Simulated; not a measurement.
## V_C (−2) in a 64-atom cell of SiC (F-43m)

Wanted: the geometry of V_C at charge −2 in SiC (F-43m), and the states that it brings. We take a cell of 64 host atoms with 1 C taken out.

Main program and level: unnamed code; plane-wave PAW DFT, r2SCAN; relaxation and single points of a defect supercell at fixed charge in a uniform background.

## Step 1: Set-up

The cell holds 63 atoms: 32 Si and 31 C. Its edges and angles: a = 8.713 Å, b = 8.713 Å, c = 8.713 Å, α = 90.0°, β = 90.0°, γ = 90.0°. It derives from SiC (space group F-43m). Nearest the centre at fractional (0.375, 0.375, 0.375): Si11 at 1.89 Å, Si18 at 1.89 Å, Si56 at 1.89 Å, Si33 at 1.89 Å, C30 at 3.08 Å, C22 at 3.08 Å, C14 at 3.08 Å, C13 at 3.08 Å. The cell carries charge −2.

Known beforehand: the electronic dielectric constant, 7.06, and the static one, 10.43, computed on the host (DFPT, PBEsol, on the r2SCAN cell), and a cell off the functional's own equilibrium shifts the ionic part.

The cell's shortest repeat is 8.7 Å.

## Step 2: Geometry, r2SCAN

Each atom starts 0.05 Å or so off its site in a random direction: a symmetric start keeps its symmetry, and would miss off-centre moves and Jahn–Teller distortions. Forces are taken at one point at (¼, ¼, ¼). The cell holds 2 electrons more than the neutral one, with a uniform background that keeps it neutral on the whole.

qm2.relax/input.yaml reads:

```yaml
crystal:
  lattice:
    - [8.71318497, 0.0, 0.0]
    - [0.0, 0.0, -8.71318497]
    - [0.0, 8.71318497, 0.0]
  atoms:
    - { symbol: Si, position: [0.0, 0.0, 0.0] }
    - { symbol: Si, position: [0.0, 0.25, 0.25] }
    - { symbol: Si, position: [0.25, 0.0, 0.25] }
    - { symbol: Si, position: [0.25, 0.25, 0.0] }
    - { symbol: C, position: [0.125, 0.125, 0.375] }
    - { symbol: C, position: [0.125, 0.375, 0.125] }
    - { symbol: C, position: [0.375, 0.125, 0.125] }
    - { symbol: Si, position: [0.0, 0.0, 0.5] }
    - { symbol: Si, position: [0.0, 0.25, 0.75] }
    - { symbol: Si, position: [0.25, 0.0, 0.75] }
    - { symbol: Si, position: [0.25, 0.25, 0.5] }
    - { symbol: C, position: [0.125, 0.125, 0.875] }
    - { symbol: C, position: [0.125, 0.375, 0.625] }
    - { symbol: C, position: [0.375, 0.125, 0.625] }
    - { symbol: C, position: [0.375, 0.375, 0.875] }
    - { symbol: Si, position: [0.0, 0.5, 0.0] }
    - { symbol: Si, position: [0.0, 0.75, 0.25] }
    - { symbol: Si, position: [0.25, 0.5, 0.25] }
    - { symbol: Si, position: [0.25, 0.75, 0.0] }
    - { symbol: C, position: [0.125, 0.625, 0.375] }
    - { symbol: C, position: [0.125, 0.875, 0.125] }
    - { symbol: C, position: [0.375, 0.625, 0.125] }
    - { symbol: C, position: [0.375, 0.875, 0.375] }
    - { symbol: Si, position: [0.0, 0.5, 0.5] }
    - { symbol: Si, position: [0.0, 0.75, 0.75] }
    - { symbol: Si, position: [0.25, 0.5, 0.75] }
    - { symbol: Si, position: [0.25, 0.75, 0.5] }
    - { symbol: C, position: [0.125, 0.625, 0.875] }
    - { symbol: C, position: [0.125, 0.875, 0.625] }
    - { symbol: C, position: [0.375, 0.625, 0.625] }
    - { symbol: C, position: [0.375, 0.875, 0.875] }
    - { symbol: Si, position: [0.5, 0.0, 0.0] }
    - { symbol: Si, position: [0.5, 0.25, 0.25] }
    - { symbol: Si, position: [0.75, 0.0, 0.25] }
    - { symbol: Si, position: [0.75, 0.25, 0.0] }
    - { symbol: C, position: [0.625, 0.125, 0.375] }
    - { symbol: C, position: [0.625, 0.375, 0.125] }
    - { symbol: C, position: [0.875, 0.125, 0.125] }
    - { symbol: C, position: [0.875, 0.375, 0.375] }
    - { symbol: Si, position: [0.5, 0.0, 0.5] }
    - { symbol: Si, position: [0.5, 0.25, 0.75] }
    - { symbol: Si, position: [0.75, 0.0, 0.75] }
    - { symbol: Si, position: [0.75, 0.25, 0.5] }
    - { symbol: C, position: [0.625, 0.125, 0.875] }
    - { symbol: C, position: [0.625, 0.375, 0.625] }
    - { symbol: C, position: [0.875, 0.125, 0.625] }
    - { symbol: C, position: [0.875, 0.375, 0.875] }
    - { symbol: Si, position: [0.5, 0.5, 0.0] }
    - { symbol: Si, position: [0.5, 0.75, 0.25] }
    - { symbol: Si, position: [0.75, 0.5, 0.25] }
    - { symbol: Si, position: [0.75, 0.75, 0.0] }
    - { symbol: C, position: [0.625, 0.625, 0.375] }
    - { symbol: C, position: [0.625, 0.875, 0.125] }
    - { symbol: C, position: [0.875, 0.625, 0.125] }
    - { symbol: C, position: [0.875, 0.875, 0.375] }
    - { symbol: Si, position: [0.5, 0.5, 0.5] }
    - { symbol: Si, position: [0.5, 0.75, 0.75] }
    - { symbol: Si, position: [0.75, 0.5, 0.75] }
    - { symbol: Si, position: [0.75, 0.75, 0.5] }
    - { symbol: C, position: [0.625, 0.625, 0.875] }
    - { symbol: C, position: [0.625, 0.875, 0.625] }
    - { symbol: C, position: [0.875, 0.625, 0.625] }
    - { symbol: C, position: [0.875, 0.875, 0.875] }
  host:
    repeats: [2, 2, 2]
    atoms:
      - { symbol: Si, position: [0.0, 0.0, 0.0] }
      - { symbol: Si, position: [0.0, 0.5, 0.5] }
      # ... 6 more atoms of the perfect host
total_charge: -2
basis:
  ecutwfc: 500
  xc_grid: 2
hamiltonian:
  xc: r2scan
  pseudopotentials: { kind: paw, paw: { folder: soft_1 } }
kpoints:
  mp_grid: { grid: [1, 1, 1], shift: [0.25, 0.25, 0.25] }
scf:
  occupations: { method: fixed }
  max_iter: 80
output:
  forces: true
  charged_corrections:
    epsilon: 7.06
    static_epsilon: 10.43
    defect_position: [0.375, 0.375, 0.375]
relax:
  f_tol: 0.02
  max_steps: 80
  random_displacement: { amplitude: 0.05, seed: 3978 }
checkpoint:
  write: "../qm2.relax.run"
  compress: false
  write_wavefunctions: true
  write_every: 100000
```

Launch:

```
dft run input.yaml --threads 4 --pin off --max-ram 7536MiB --backend cpu --events-out ev --progress --plain --runs-dir out
```

Numbers of over 12 decimals in the logs are rounded to 6 here.

Log:

```text
[... repeated set-up lines and file paths are left out, and long positions are rounded to six places ...]
Engine: dft, aarch64-unknown-linux-gnu
Pseudopotentials: kind: paw
Pseudopotential: Si, paw, valence charge 4, recommended cutoff 500 eV (meta_gga), soft_1/Si.paw
Pseudopotential: C, paw, valence charge 4, recommended cutoff 500 eV (meta_gga), soft_1/C.paw
Functional definition: r2SCAN
  parameter k0 = 0.174
  parameter k1 = 0.065
  parameter a1 = 4.9479
  exchange = r2scan_x(k0 = k0, k1 = k1, a1 = a1)
  correlation = r2scan_c
Crystal: 63 atoms, lattice volume = 661.501 Å³
Basis set: ecut = 500 eV, 16831 PW (Γ), exchange–correlation on 128×128×128 points (8 copies of the dense FFT grid, shifted against one another)
Bands: 190, of which v1, the nominal top of the filled ones, is band 127 counted from 1 (126 counted from 0)
Symmetry: 1 space group operations
k-points: 1
Non-local potential: Si, projectors of the file, l = 0: 2, l = 1: 2, l = 2: 1
Non-local potential: C, projectors of the file, l = 0: 2, l = 1: 2, l = 2: 1
PAW form: soft (Blöchl's): semilocal exchange-correlation on the pseudo side does not see the compensation charge
PAW frozen core: Si, regenerated for the run's functional (the file was generated under x = pbe(κ = 0.804, μ = 0.219515), c = pbe(β = 0.066725))
PAW frozen core: C, regenerated for the run's functional (the file was generated under x = pbe(κ = 0.804, μ = 0.219515), c = pbe(β = 0.066725))
PAW one-centre angular grid: Si, 302 points (default); XC on 160 Gauss nodes
PAW one-centre angular grid: C, 302 points (default); XC on 219 of its mesh's 2255 points in the sphere
Initial density: superposition of atomic densities (chi_scale 0.1, normalization cell, long waves kept (reshape's long-wave potential 0.09 eV rms))
Initial wavefunctions: pseudopotential atomic-orbital guess
Functional: x = r2scan, c = r2scan; τ floored in thin density (d = 2e-4 eV/Å³)
SCF iter   1: F=—  HF=-28271.267441 eV  |F-HF|=—  |Δ(HF+E_count)|=         —  Δρ=1.27e-1  dr2=1.32e2  dr2_τ=1.58e1  ethr=3.10e-3  ⟨swp⟩=5.0  Hψ=661  notcnv=0  defer=59
preconditioner: auto → Resta (q_TF=auto, 2.326 Å⁻¹)  ε∞=3.9  [insulator: Δε(μ)=0.240 eV  Ē_g=13.427 eV  n_scr=146 (ndim 8)  ℏωp=23.0 eV  f_vac=0.000  ε∞_Penn≈3.9]
SCF iter   2: F=—  HF=-28239.575722 eV  |F-HF|=—  |Δ(HF+E_count)|=    3.17e1  Δρ=4.72e-2  dr2=1.37e1  dr2_τ=1.49e0  ethr=3.10e-3  ⟨swp⟩=4.0  Hψ=440  notcnv=0  defer=59
SCF iter   3: F=—  HF=-28240.434721 eV  |F-HF|=—  |Δ(HF+E_count)|=   8.59e-1  Δρ=1.93e-2  dr2=2.64e0  dr2_τ=5.56e-2  ethr=3.10e-3  ⟨swp⟩=3.0  Hψ=304  notcnv=0  defer=59
SCF iter   4: F=—  HF=-28240.795364 eV  |F-HF|=—  |Δ(HF+E_count)|=   3.61e-1  Δρ=9.85e-3  dr2=2.73e0  dr2_τ=2.61e-2  ethr=1.04e-3  ⟨swp⟩=3.0  Hψ=206  notcnv=0  defer=59
SCF iter   5: F=—  HF=-28240.612292 eV  |F-HF|=—  |Δ(HF+E_count)|=   1.83e-1  Δρ=2.39e-3  dr2=8.91e-2  dr2_τ=1.41e-3  ethr=1.04e-3  ⟨swp⟩=3.0  Hψ=209  notcnv=0  defer=61
SCF iter   6: F=—  HF=-28240.600214 eV  |F-HF|=—  |Δ(HF+E_count)|=   1.21e-2  Δρ=1.27e-3  dr2=2.01e-2  dr2_τ=2.59e-4  ethr=3.51e-5  ⟨swp⟩=3.0  Hψ=208  notcnv=0  defer=61
SCF iter   7: F=—  HF=-28240.600162 eV  |F-HF|=—  |Δ(HF+E_count)|=   5.20e-5  Δρ=1.18e-3  dr2=2.16e-2  dr2_τ=2.45e-4  ethr=7.93e-6  ⟨swp⟩=4.0  Hψ=260  notcnv=0  defer=61
SCF iter   8: F=—  HF=-28240.598724 eV  |F-HF|=—  |Δ(HF+E_count)|=   1.44e-3  Δρ=5.33e-4  dr2=4.65e-3  dr2_τ=7.47e-5  ethr=7.93e-6  ⟨swp⟩=4.0  Hψ=227  notcnv=0  defer=61
SCF iter   9: F=—  HF=-28240.598886 eV  |F-HF|=—  |Δ(HF+E_count)|=   1.62e-4  Δρ=1.09e-4  dr2=1.25e-4  dr2_τ=1.95e-6  ethr=1.83e-6  ⟨swp⟩=1.0  Hψ=190  notcnv=0  defer=61
SCF iter  10: F=—  HF=-28240.598899 eV  |F-HF|=—  |Δ(HF+E_count)|=   1.34e-5  Δρ=4.29e-5  dr2=2.28e-5  dr2_τ=7.34e-7  ethr=4.93e-8  ⟨swp⟩=2.0  Hψ=250  notcnv=0  defer=61
SCF iter  11: F=-28240.598898 eV  HF=-28240.598899 eV  |F-HF|=1.87e-7  |Δ(HF+E_count)|=   6.86e-7  Δρ=8.81e-6  dr2=6.28e-7  dr2_τ=3.47e-8  ethr=3.94e-9  ⟨swp⟩=4.0  Hψ=568  notcnv=0
SCF 1 converged in 11 iterations: F = -28240.598898 eV  dr2 = 6.28e-7
  greatest PAW one-centre occupation: 0.668 electrons in one spin orbital (limit 2), on the C atom at site 46 (counted from 0), in its partial waves of l = 0
relax step   1: F+E_penalty+E_count = -28240.59889837 eV  Δ(F+E_penalty+E_count) = +0.000e0 eV  max|allowed force component| = 2.339e0 eV/Å  Δτ_max = 0.0000 Å  (11 SCF iters, dr2 threshold 1.00e-5 eV, accepted)
[... the SCF cycles and remarks between the steps are left out from here to the last step ...]
relax step   2: F+E_penalty+E_count = -28242.23729975 eV  Δ(F+E_penalty+E_count) = -1.638e0 eV  max|allowed force component| = 1.144e0 eV/Å  Δτ_max = 0.1096 Å  (6 SCF iters, dr2 threshold 1.00e-4 eV, accepted)
relax step   3: F+E_penalty+E_count = -28243.06186562 eV  Δ(F+E_penalty+E_count) = -8.246e-1 eV  max|allowed force component| = 3.663e-1 eV/Å  Δτ_max = 0.1421 Å  (6 SCF iters, dr2 threshold 8.18e-5 eV, accepted)
relax step   4: F+E_penalty+E_count = -28243.16496072 eV  Δ(F+E_penalty+E_count) = -1.031e-1 eV  max|allowed force component| = 3.888e-1 eV/Å  Δτ_max = 0.0420 Å  (5 SCF iters, dr2 threshold 1.37e-5 eV, accepted)
relax step   5: F+E_penalty+E_count = -28243.22816269 eV  Δ(F+E_penalty+E_count) = -6.320e-2 eV  max|allowed force component| = 3.877e-1 eV/Å  Δτ_max = 0.0684 Å  (5 SCF iters, dr2 threshold 1.55e-5 eV, accepted)
relax step   6: F+E_penalty+E_count = -28243.27623694 eV  Δ(F+E_penalty+E_count) = -4.807e-2 eV  max|allowed force component| = 8.994e-1 eV/Å  Δτ_max = 0.1571 Å  (6 SCF iters, dr2 threshold 1.00e-4 eV, accepted)
relax step   7: F+E_penalty+E_count = -28243.36644922 eV  Δ(F+E_penalty+E_count) = -9.021e-2 eV  max|allowed force component| = 5.611e-1 eV/Å  Δτ_max = 0.0404 Å  (4 SCF iters, dr2 threshold 1.00e-4 eV, accepted)
relax step   8: F+E_penalty+E_count = -28243.47666242 eV  Δ(F+E_penalty+E_count) = -1.102e-1 eV  max|allowed force component| = 2.847e-1 eV/Å  Δτ_max = 0.2000 Å  (6 SCF iters, dr2 threshold 1.00e-4 eV, accepted)
relax step   9: F+E_penalty+E_count = -28243.49083993 eV  Δ(F+E_penalty+E_count) = -1.418e-2 eV  max|allowed force component| = 1.540e-1 eV/Å  Δτ_max = 0.0258 Å  (4 SCF iters, dr2 threshold 2.09e-5 eV, accepted)
relax step  10: F+E_penalty+E_count = -28243.49562776 eV  Δ(F+E_penalty+E_count) = -4.788e-3 eV  max|allowed force component| = 3.264e-2 eV/Å  Δτ_max = 0.0229 Å  (4 SCF iters, dr2 threshold 6.11e-6 eV, accepted)
relax step  11: F+E_penalty+E_count = -28243.49593738 eV  Δ(F+E_penalty+E_count) = -3.096e-4 eV  max|allowed force component| = 2.146e-2 eV/Å  Δτ_max = 0.0050 Å  (5 SCF iters, accepted)
relax step  12: F+E_penalty+E_count = -28243.49469087 eV  Δ(F+E_penalty+E_count) = +1.247e-3 eV  max|allowed force component| = 9.365e-2 eV/Å  Δτ_max = 0.0134 Å  (5 SCF iters, rejected (line search))
SCF iter   1: F=—  HF=-28243.495676 eV  |F-HF|=—  |Δ(HF+E_count)|=         —  Δρ=4.17e-4  dr2=1.23e-3  dr2_τ=4.59e-4  ethr=4.76e-6  ⟨swp⟩=5.0  Hψ=371  notcnv=0  defer=61
SCF iter   2: F=—  HF=-28243.495699 eV  |F-HF|=—  |Δ(HF+E_count)|=   2.22e-5  Δρ=2.19e-4  dr2=2.79e-4  dr2_τ=2.82e-6  ethr=4.82e-7  ⟨swp⟩=3.0  Hψ=298  notcnv=0  defer=61
SCF iter   3: F=—  HF=-28243.495670 eV  |F-HF|=—  |Δ(HF+E_count)|=   2.86e-5  Δρ=4.28e-5  dr2=9.86e-6  dr2_τ=1.14e-6  ethr=1.10e-7  ⟨swp⟩=2.0  Hψ=227  notcnv=0  defer=61
SCF iter   4: F=—  HF=-28243.496037 eV  |F-HF|=—  |Δ(HF+E_count)|=   3.67e-4  Δρ=9.14e-6  dr2=4.56e-7  dr2_τ=2.77e-8  ethr=3.88e-9  ⟨swp⟩=2.0  Hψ=239  notcnv=0  defer=60
SCF iter   5: F=-28243.496038 eV  HF=-28243.496038 eV  |F-HF|=1.59e-8  |Δ(HF+E_count)|=   2.72e-7  Δρ=2.57e-6  dr2=5.01e-8  dr2_τ=5.58e-9  ethr=3.94e-11  ⟨swp⟩=5.0  Hψ=671  notcnv=0
SCF 13 converged in 5 iterations: F = -28243.496038 eV  dr2 = 5.01e-8
relax step  13: F+E_penalty+E_count = -28243.49603750 eV  Δ(F+E_penalty+E_count) = -1.001e-4 eV  max|allowed force component| = 5.418e-3 eV/Å  Δτ_max = 0.0028 Å  (5 SCF iters, accepted)
NSCF: frozen V_eff on 1 k-points
the band table was solved once a step of the walk had ended and its energy, with any forces and stress, was formed, with the checks that follow a solve (1083 applications of the Hamiltonian). They found nothing against the state; [...]
iter 1 solved again at ethr=1.97e-11 eV; its pass at ethr=3.10e-3 eV (dr2=5.00e-8 eV) is discarded
SCF iter   1: F=—  HF=-28243.496038 eV  |F-HF|=—  |Δ(HF+E_count)|=         —  Δρ=2.57e-6  dr2=5.01e-8  dr2_τ=5.58e-9  ethr=1.97e-11  ⟨swp⟩=1.0  Hψ=529  notcnv=0
SCF iter   2: F=-28243.496038 eV  HF=-28243.496038 eV  |F-HF|=4.65e-9  |Δ(HF+E_count)|=  5.35e-10  Δρ=1.13e-6  dr2=6.94e-9  dr2_τ=5.36e-10  ethr=1.97e-11  ⟨swp⟩=4.0  Hψ=464  notcnv=0
SCF 14 converged in 2 iterations: F = -28243.496038 eV  dr2 = 6.94e-9
NSCF: frozen V_eff on 1 k-points
the band table was solved once a step of the walk had ended and its energy, with any forces and stress, was formed, with the checks that follow a solve (690 applications of the Hamiltonian). They found nothing against the state; [...]
SCF converged after 2 iterations
Free energy (F): -28243.496038 eV
Harris-Foulkes:  -28243.496038 eV  (|F-HF|=4.65e-9)
Internal energy: -28243.496038 eV  (E = F + TS)
E sigma→0 (E₀):  -28243.496038 eV
Fermi energy:    10.743988 eV
--- Per-component energies (eV) ---
  E_band       = 801.988128
  E_kinetic    = 4214.137812
  E_local      = -3023.154407  (includes V_loc(G=0)·N_el)
  E_nonlocal   = 1391.676189
  E_hartree    = 1034.200563
  E_xc         = -3215.754199
  E_vxc        = -3729.562240  (∫ρ·V_xc dr)
  E_paw        = -19736.713811  (= ΣΔE_a)
  E_vpaw       = -293.041142  (= ΣTr[D̂ρ^β])
  E_aug_tail   = 0.000468  (compensation charges beyond the density's cutoff)
  E_vtau       = 173.530185  (kinetic-family band-sum trace: ∫τ·v_τ [+ j·A + Jᵃ·Aᵃ] dr)
  E_ewald      = -8904.674803
  E_core_change = -3.213850  (= ΣΔE_core)
  E_smearing   = -0.000000  (= −TS)
  E_closure    = -0.000000  (closes the sum)
  E_deformation_potential = -35.786614  (in the stress; not in F)
  Σ components = -28243.496038   (vs F -28243.496038, Δ=0.00e0)
--- Forces (eV/Å), atoms counted from 1 ---
  atom   1  Si     0.00098701     0.00062979     0.00006616
  atom   2  Si     0.00069592     0.00103887    -0.00012949
  [... 2 atoms left out ...]
  atom   5  C     -0.00088947     0.00028310     0.00125858
  atom   6  C     -0.00461920    -0.00533635     0.00086502
  [... 4 atoms left out ...]
  atom  11  Si     0.00062954     0.00280103     0.00263864
  [... 1 atom left out ...]
  atom  13  C      0.00071297    -0.00132769     0.00085544
  atom  14  C     -0.00006096     0.00055069     0.00074131
  [... 3 atoms left out ...]
  atom  18  Si    -0.00002651     0.00148091    -0.00216431
  [... 3 atoms left out ...]
  atom  22  C     -0.00018843    -0.00194844    -0.00324422
  [... 7 atoms left out ...]
  atom  30  C     -0.00047521    -0.00162781     0.00070007
  [... 2 atoms left out ...]
  atom  33  Si     0.00263358     0.00123610     0.00048002
  [... 22 atoms left out ...]
  atom  56  Si     0.00376507     0.00163025     0.00095353
  [... 7 atoms left out ...]
  max |Σ_I F_I| component: 5.11e-3 eV/Å
--- Charged-cell corrections in eV (Makov–Payne, q = -2.000 e, ε = 10.430) ---
  F (periodic)     = -28243.496038  (uncorrected; the corrections below are reported, never added to it)
  E_corr1          = +0.899136  (monopole, q²α_M/2εL)
  F Makov-Payne    = -28242.596901  (F + E_corr1; no measured alignment; for a localised charge, not one spread in a band: unchecked)
  no potential alignment in this run, which stands beside a crystal: run the host's input off dft write-host-input, and read the two finished runs by dft place-levels (neither reads a slab, a wire or a sheet, whose cell leaves a vacuum)
--- Band table (eV) ---
  k-point 0: bands = ["-6.6278", "-5.8472", "-5.8019", "-5.7274", [... 182 left out ...] "17.8140", "17.8470", "17.9297", "17.9413"]
--- Relaxed structure (13 steps of the walk, 12 accepted, 0 SCFs on fresh bases) ---
  F+E_penalty+E_count = -28243.49603750 eV   max|allowed force component| = 5.418e-3 eV/Å
  atoms:
    - { symbol: Si, position: [0.001514, -0.001717, 0.000129] }
    - { symbol: Si, position: [0.001828, 0.249151, 0.248200] }
    [... 2 atoms left out ...]
    - { symbol: C, position: [0.119796, 0.118662, 0.373380] }
    - { symbol: C, position: [0.129429, 0.370327, 0.128038] }
    [... 4 atoms left out ...]
    - { symbol: Si, position: [0.237321, 0.261619, 0.488478] }
    [... 1 atom left out ...]
    - { symbol: C, position: [0.119974, 0.375496, 0.630642] }
    - { symbol: C, position: [0.371997, 0.131185, 0.618360] }
    [... 3 atoms left out ...]
    - { symbol: Si, position: [0.290022, 0.453093, 0.288616] }
    [... 3 atoms left out ...]
    - { symbol: C, position: [0.380986, 0.619976, 0.128792] }
    [... 7 atoms left out ...]
    - { symbol: C, position: [0.374807, 0.629695, 0.629317] }
    [... 2 atoms left out ...]
    - { symbol: Si, position: [0.489871, 0.261597, 0.235925] }
    [... 22 atoms left out ...]
    - { symbol: Si, position: [0.492649, 0.508115, 0.491281] }
    [... 7 atoms left out ...]
```

Run time: 1.8 min. Hardware: 4 threads of Arm Neoverse V1, shared host; peak memory 1.3 GiB; 6.8 min of CPU time.

Relaxation path:

```
step  energy less that of the first step (eV)  largest force component (eV/Å)
   1                                   0.0000                          2.3386
   2                                  -1.6384                          1.1443
   3                                  -2.4630                          0.3663
   4                                  -2.5661                          0.3888
   5                                  -2.6293                          0.3877
   6                                  -2.6773                          0.8994
   7                                  -2.7676                          0.5611
   8                                  -2.8778                          0.2847
   9                                  -2.8919                          0.1540
  10                                  -2.8967                          0.0326
  11                                  -2.8970                          0.0215
  12                                  -2.8958                          0.0937
  13                                  -2.8971                          0.0054
```

Relaxation step 12 was tried and not accepted.

The atoms that moved most (Å, from the sites as typed, ahead of the random displacement, the mean shift of all atoms taken out):

```
atom      dx      dy      dz  length
Si18   0.343   0.342   0.406   0.632
Si11  -0.117  -0.094  -0.104   0.182
Si33  -0.094  -0.117  -0.104   0.182
Si56  -0.070  -0.070  -0.074   0.123
 C36  -0.052  -0.032  -0.057   0.083
 C14  -0.032  -0.052  -0.057   0.083
 C37   0.055  -0.050  -0.007   0.075
 C13  -0.050   0.055  -0.007   0.075
```

The largest force component ends at 0.0054 eV/Å, within the tolerance of 0.02 eV/Å. The energy fell by 2.90 eV, counted from the randomly displaced start.

The atoms nearest to the centre after the run:

```
atom  distance (Å)
Si18         1.256
Si11         1.842
Si56         1.850
Si33         1.856
 C14         3.002
 C36         3.010
 C20         3.018
 C22         3.027
 C45         3.035
  C6         3.035
```

Among the atoms that came to bonding distance: Si11–Si18 2.45 Å (from 3.08); Si33–Si18 2.45 Å (from 3.08); Si56–Si18 2.54 Å (from 3.08).

[end of part 1 of 2]

[Logs are printed without paths, hosts, clocks, repeated set-up lines and the standing remarks that a program may print on its own settings, such as how far it seeks lower states.]

[Hosts, paths, dates, database ids (printed as entryN), source tags and the programs' standing remarks are cut or masked in the printed files.]

[A defect's name tells the site on which it was built; relaxed atoms can leave that site.]

[For some hosts the program warned that the k-mesh of the response run may be too coarse for force constants and the static dielectric constant; such warnings are not shown here.]
